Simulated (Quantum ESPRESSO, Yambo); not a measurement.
# A GW run on BaO2 (Cmmm) in Yambo, with inputs changed

What do changed inputs do to GW on BaO2 (Cmmm)?

Program: Yambo 5.3.0. Level of theory: LDA and many-body steps on it, plane waves. Results are calculated unless marked as measured.

## Step 1: The structure

It takes space group Cmmm (No. 65, orthorhombic). Conventional cell: a = 3.875 Å, b = 7.921 Å, c = 3.664 Å, α = 90.00°, β = 90.00°, γ = 90.00°. Ba has 8 O at 2.77 Å nearest. Nearest to O lie 1 O at 1.52 Å and 4 Ba at 2.77 Å. Farther neighbours and most contacts between anions are not listed.

Structure file:

```cif
data_structure
_symmetry_space_group_name_H-M 'P 1'
_symmetry_Int_Tables_number 1
_cell_length_a 4.4091
_cell_length_b 4.4091
_cell_length_c 3.6637
_cell_angle_alpha 90.000
_cell_angle_beta 90.000
_cell_angle_gamma 127.859
_cell_volume 56.23
loop_
_atom_site_label
_atom_site_type_symbol
_atom_site_fract_x
_atom_site_fract_y
_atom_site_fract_z
_atom_site_occupancy
Ba1 Ba 0.00000 0.00000 0.00000 1
O2 O 0.40385 0.59615 0.50000 1
O3 O 0.59615 0.40385 0.50000 1
```

The cell and positions are those that the Materials Project relaxed with its own functionals (PBE, PBE+U or r2SCAN), kept fixed. Spin-orbit coupling is left out unless a step names it.

## Step 2: Base

This step: Yambo 5.3.0; G0W0 on LDA, plane waves, norm-conserving pseudopotentials.

G0W0 replaces the xc potential by the self-energy, built once from these orbitals. Only a window of levels is corrected, while the sums run over the empty bands that the input names.

gw2.in

```
HF_and_locXC
gw0
dyson
ppa
em1d
rim_cut
RandQpts= 1000000
RandGvec= 1 RL
EXXRLvcs= 72 Ry
VXCRLvcs= 288 Ry
Chimod= "HARTREE"
% BndsRnXp
 1 | 79 |
%
NGsBlkXp= 8.5 Ry
% LongDrXp
 1 | 1 | 1 |
%
% GbndRnge
 1 | 79 |
%
DysSolver= "n"
ExtendOut
PPAPntXp= 27.21138 eV
% QPkrange
 21 | 21 | 10 | 13 |
 1 | 1 | 10 | 13 |
%
```

Command:

```sh
$ OMP_NUM_THREADS=1 mpirun -n 4 yambo -F gw2.in -J gw2 -C gw2 > gw2.log
```

What it wrote:

```text
 Yambo, version 5.3.0

 [02] CORE Variables Setup
 =========================

  [... cell, symmetries and grids as in the set-up ...]

  [02.05] Energies & Occupations
  ==============================

  [X] === General ===
  [X] Electronic Temperature                        :  0.000000  0.000000 [eV K]
  [X] Bosonic    Temperature                        :  0.000000  0.000000 [eV K]
  [X] Finite Temperature mode                       : no
  [X] El. density                                   :  0.39123E+24 [cm-3]
  [X] Fermi Level                                   :  6.955501 [eV]

  [X] === Gaps and Widths ===
  [X] Conduction Band Min                           :  2.207563 [eV]
  [X] Valence Band Max                              :  0.000000 [eV]
  [X] Filled Bands                                  :  11
  [X] Empty Bands                                   :   12  178
  [X] Direct Gap                                    :  2.352642 [eV]
  [X] Direct Gap localized at k                     :  1
  [X] Indirect Gap                                  :  2.207563 [eV]
  [X] Indirect Gap between kpts                     :  21   1
  [X] Last valence band width                       :  1.303748 [eV]
  [X] 1st conduction band width                     :  1.787294 [eV]

 [03] Transferred momenta grid and indexing
 ==========================================

 IBZ Q-points                                      :  21
 BZ  Q-points                                      :   64

 K/Q-points units:
 rlu = crystal or reduced units; cc = cartesian coordinates; iku = interal k-units

 Q [ 1]         [rlu]:  0.000000  0.000000  0.000000
 Q [ 2]         [rlu]:  0.000000  0.000000  0.250000
 Q [ 3]         [rlu]:  0.000000  0.000000 -0.500000
 Q [ 4]         [rlu]: -0.31392E-16  0.25000       0.0000
 Q [ 5]         [rlu]: -0.31392E-16  0.25000      0.25000
 Q [ 6]         [rlu]: -0.31392E-16  0.25000     -0.50000
 Q [ 7]         [rlu]:  0.62783E-16 -0.50000       0.0000
 Q [ 8]         [rlu]:  0.62783E-16 -0.50000      0.25000
 Q [ 9]         [rlu]:  0.62783E-16 -0.50000     -0.50000
 Q [10]         [rlu]:  0.250000  0.250000  0.000000
     [... 9 further rows ...]
 Q [20]         [rlu]:  0.500000 -0.500000  0.250000
 Q [21]         [rlu]:  0.500000 -0.500000  0.500000

 [04] Coloumb potential Random Integration (RIM)
 ===============================================

  [04.01] RIM initialization
  ==========================

  * Diagonal components only detected *

  8 x (sBL volume)        :  0.081708 [a.u.]
  sBZ random points       :  1000000
  Points outside the sBZ  :   7992931
  RL volume               :  0.653665 [a.u.]
  Integrated volume       :  0.654243 [a.u.]

  [04.02] RIM integrals
  =====================

  Gamma point sphere radius             :  0.078712 [a.u.]
  Points outside the sphere             :   799693
  [Int_sBZ(q=0) 1/q^2]*(Vol_sBZ)^(-1/3) =:  7.701057
                                 should be <:  7.795600

  Summary of Coulomb integrals for non-metallic bands |Q|[au] RIM/Bare

  Q [1] 0.100000E-4 0.987872 * Q [16] 0.209882 1.014117
  Q [2] 0.226880 1.080104 * Q [4] 0.238784 1.065053
  Q [17] 0.309071 1.046250 * Q [5] 0.329382 1.054537
  Q [13] 0.380944 1.016938 * Q [19] 0.419763 1.007319
  Q [10] 0.428977 1.025008 * Q [14] 0.443388 1.019315
  Q [3] 0.453760 1.026040 * Q [20] 0.477154 1.011734
  Q [7] 0.477569 1.018119 * Q [11] 0.485280 1.022636
  Q [18] 0.499949 1.020148 * Q [6] 0.512754 1.021293
  Q [8] 0.528722 1.017143 * Q [15] 0.592467 1.013546
  Q [21] 0.618142 1.010835 * Q [12] 0.624436 1.014676
  Q [9] 0.658764 1.012311

 [05] Dipoles
 ============

  [05.01] Setup: observables and procedures
  =========================================

 [06] Dynamic Dielectric Matrix (PPA)
 ====================================

 [WR./gw2//ndb.pp]---------------------------------------------------------------
  Brillouin Zone Q/K grids (IBZ/BZ)                :   21   64   21   64
  RL vectors                                       :   5301 [WF]
[...]
wavefunctions                                    : Slater exchange(X)+Perdew & Wang(C)
  Global Gauge                                     : length
  X matrix size                                    :  143
  X band range                                     :    1   79
  X e/h energy range                               : -1.000000 -1.000000 [eV]
  X Time ordering                                  : R
  X Hxc Kernel                                     : HARTREE
  X Drude frequency                                :  0.000000  0.000000
  X poles                                          :  100.0000 [o/o]
  RL vectors in the sum                            :   5301
  [r,Vnl] included                                 : yes
  Field direction                                  :  0.577350E-5  0.577350E-5  0.577350E-5
  BZ energy Double Grid                            : no
  BZ energy DbGd points                            : 0
  BZ Q point size factor                           : -1.000000
  X Optical Averaged directions                    : none

 [07] Local Exchange-Correlation + Non-Local Fock
 ================================================

 [VXC] Plane waves :  31347
 [EXS] Plane waves :   3923

 QP @ state[ 1 ] K range:  1  1
 QP @ state[ 1 ] b range:  10  13
 QP @ state[ 2 ] K range:  21  21
 QP @ state[ 2 ] b range:  10  13

 [xc] Functional : Slater exchange(X)+Perdew & Wang(C)
 [xc] LIBXC used to calculate xc functional
  PP Number of Atomic Species                      :  2
  NLCC RL compoments                               :  31347
  PP Number of Atomic Species                      :  2
  NLCC RL compoments                               :  31347

 [xc] E_xc :  -10.51390 [Ha]
      E_xc :  -21.02779 [Ry]

  Local XC kind (lXC) : Slater exchange(X)+Perdew & Wang(C)
  Non-Local XC kind (nlXC) : Hartree-Fock

  Corrections @ K [1] :  [eV]
 <10|nlXC|10> = -23.46799  0.23744E-17 <10|lXC|10> = -17.79761 -0.24684E-23
 <11|nlXC|11> = -25.06547  0.14250E-16 <11|lXC|11> = -19.42509 -0.40208E-24
 <12|nlXC|12> = -4.620770  0.27387E-17 <12|lXC|12> = -9.535905 -0.37763E-15
 <13|nlXC|13> = -5.280546 -0.68044E-18 <13|lXC|13> = -10.26605 -0.20680E-23

  Corrections @ K [21] :  [eV]
 <10|nlXC|10> = -23.72461 -0.11450E-16 <10|lXC|10> = -18.20142 -0.47204E-16
 <11|nlXC|11> = -25.37043  0.88578E-17 <11|lXC|11> = -19.71701  0.49538E-25
 <12|nlXC|12> = -8.897261  0.64866E-18 <12|lXC|12> = -14.24977 -0.28323E-15
 <13|nlXC|13> = -9.159652 -0.13648E-17 <13|lXC|13> = -15.65216  0.47204E-15

  [07.01] Hartree-Fock occupations report
  =======================================

  [Hartree-Fock] === General ===
  [Hartree-Fock] Electronic Temperature             :  0.000000  0.000000 [eV K]
  [Hartree-Fock] Bosonic    Temperature             :  0.000000  0.000000 [eV K]
  [Hartree-Fock] Finite Temperature mode            : no
  [Hartree-Fock] El. density                        :  0.39123E+24 [cm-3]
  [Hartree-Fock] Fermi Level                        :  6.955501 [eV]

  [Hartree-Fock] === Gaps and Widths ===
  [Hartree-Fock] Conduction Band Min                :  2.328973 [eV]
  [Hartree-Fock] Valence Band Max                   : -0.110194 [eV]
  [Hartree-Fock] Filled Bands                       :  11
  [Hartree-Fock] Empty Bands                        :   12  178
  [Hartree-Fock] Direct Gap                         :  2.631655 [eV]
  [Hartree-Fock] Direct Gap localized at k          :  19
  [Hartree-Fock] Indirect Gap                       :  2.439168 [eV]
  [Hartree-Fock] Indirect Gap between kpts          :  20  16
  [Hartree-Fock] Last valence band width            :  5.675259 [eV]
  [Hartree-Fock] 1st conduction band width          :  5.481711 [eV]

 [08] Dyson equation: Newton solver
 ==================================

  [08.01] G0W0 (W PPA)
  ====================

  [  GW  ] Bands range     :    1   79
  [GW/PPA] G damping       :  0.100000 [eV]

  QP @ state[ 1 ] K range:  1  1
  QP @ state[ 1 ] b range:  10  13
  QP @ state[ 2 ] K range:  21  21
  QP @ state[ 2 ] b range:  10  13

   Sc/G bands                                       :    1   79
   Sc/G damping                                     :  0.100000 ev
   Sc bands terminator                              : no
   Sx RL components                                 :   3923

   QP @ state[ 1 ] K range                          :  1  1
   QP @ state[ 1 ] b range                          :  10  13
   QP @ state[ 2 ] K range                          :  21  21
   QP @ state[ 2 ] b range                          :  10  13
   GF energies kind                                 : Slater exchange(X)+Perdew & Wang(C)
   GF WF`s kind                                     : Slater exchange(X)+Perdew & Wang(C)
   Xs energies kind                                 : Slater exchange(X)+Perdew & Wang(C)
   Xs WF`s kind                                     : Slater exchange(X)+Perdew & Wang(C)

 [11] Game Over & Game summary
```

Run time: 67 s. Hardware: 4 MPI ranks of Arm Neoverse V2, shared host; peak memory 1.9 GiB; 4.4 min of CPU time.

Numbers from this step:

```
G0W0 gap on the points computed              : 4.027 eV
starting gap on the mesh                     : 2.208 eV
k of the valence top                         : -0.5, -0.5, -0.5
k of the conduction bottom                   : 0, 0, 0
least direct G0W0 gap on the computed points : 4.204 eV
Z at the valence top                         : 0.7740
Z at the conduction bottom                   : 0.8569
```

The gap on the mesh goes from 2.21 eV to 4.03 eV, a correction of +1.82 eV.

## Step 3: No random integration

gw6.in, as its differences from gw2.in of step 2:

```diff
@@ -6,3 +6,3 @@
 rim_cut
-RandQpts= 1000000
+RandQpts= 0
 RandGvec= 1 RL
```

Command:

```sh
$ OMP_NUM_THREADS=1 mpirun -n 4 yambo -F gw6.in -J gw6,gw2_W -C gw6 > gw6.log
```

What it wrote:

```text
 Yambo, version 5.3.0

 [02] CORE Variables Setup
 =========================

  [... cell, symmetries and grids as in the set-up ...]

  [02.05] Energies & Occupations
  ==============================

  [X] === General ===
  [X] Electronic Temperature                        :  0.000000  0.000000 [eV K]
  [X] Bosonic    Temperature                        :  0.000000  0.000000 [eV K]
  [X] Finite Temperature mode                       : no
  [X] El. density                                   :  0.39123E+24 [cm-3]
  [X] Fermi Level                                   :  6.955501 [eV]

  [X] === Gaps and Widths ===
  [X] Conduction Band Min                           :  2.207563 [eV]
  [X] Valence Band Max                              :  0.000000 [eV]
  [X] Filled Bands                                  :  11
  [X] Empty Bands                                   :   12  178
  [X] Direct Gap                                    :  2.352642 [eV]
  [X] Direct Gap localized at k                     :  1
  [X] Indirect Gap                                  :  2.207563 [eV]
  [X] Indirect Gap between kpts                     :  21   1
  [X] Last valence band width                       :  1.303748 [eV]
  [X] 1st conduction band width                     :  1.787294 [eV]

 [03] Transferred momenta grid and indexing
 ==========================================

 IBZ Q-points                                      :  21
 BZ  Q-points                                      :   64

 K/Q-points units:
 rlu = crystal or reduced units; cc = cartesian coordinates; iku = interal k-units

 Q [ 1]         [rlu]:  0.000000  0.000000  0.000000
 Q [ 2]         [rlu]:  0.000000  0.000000  0.250000
 Q [ 3]         [rlu]:  0.000000  0.000000 -0.500000
[...]
Q [ 8]         [rlu]:  0.62783E-16 -0.50000      0.25000
 Q [ 9]         [rlu]:  0.62783E-16 -0.50000     -0.50000
 Q [10]         [rlu]:  0.250000  0.250000  0.000000
     [... 9 further rows ...]
 Q [20]         [rlu]:  0.500000 -0.500000  0.250000
 Q [21]         [rlu]:  0.500000 -0.500000  0.500000

 [04] Dipoles
 ============

  [04.01] Setup: observables and procedures
  =========================================

 [05] Dynamic Dielectric Matrix (PPA)
 ====================================

   Sc/G bands                                       :    1   79
   Sc/G damping                                     :  0.100000 ev
   Sc bands terminator                              : no
   Sx RL components                                 :   3923

   QP @ state[ 1 ] K range                          :  1  1
   QP @ state[ 1 ] b range                          :  10  13
   QP @ state[ 2 ] K range                          :  21  21
   QP @ state[ 2 ] b range                          :  10  13
   GF energies kind                                 : Slater exchange(X)+Perdew & Wang(C)
   GF WF`s kind                                     : Slater exchange(X)+Perdew & Wang(C)
   Xs energies kind                                 : Slater exchange(X)+Perdew & Wang(C)
   Xs WF`s kind                                     : Slater exchange(X)+Perdew & Wang(C)

 [10] Game Over & Game summary
```

Run time: 12 s. Hardware: 4 MPI ranks; peak memory 1.9 GiB.

This step gave:

```
G0W0 gap on the points computed              : 3.972 eV
starting gap on the mesh                     : 2.208 eV
k of the valence top                         : -0.5, -0.5, -0.5
k of the conduction bottom                   : 0, 0, 0
least direct G0W0 gap on the computed points : 4.149 eV
Z at the valence top                         : 0.7768
Z at the conduction bottom                   : 0.8600
```

[end of part 1 of 2]

[Paths, hosts, dates, memory and timing lines, banners, echoed tables and standing remarks are left out of the program output.]

[Logs are printed without paths, hosts, clocks, repeated set-up lines and the standing remarks that a program may print on its own settings, such as how far it seeks lower states.]

[Runs of the session that timed out or met a known fault of the program may be left out.]

[Hosts, paths, dates, database ids (printed as entryN), source tags and the programs' standing remarks are cut or masked in the printed files.]

[This study's Quantum ESPRESSO runs used version 7.5.]
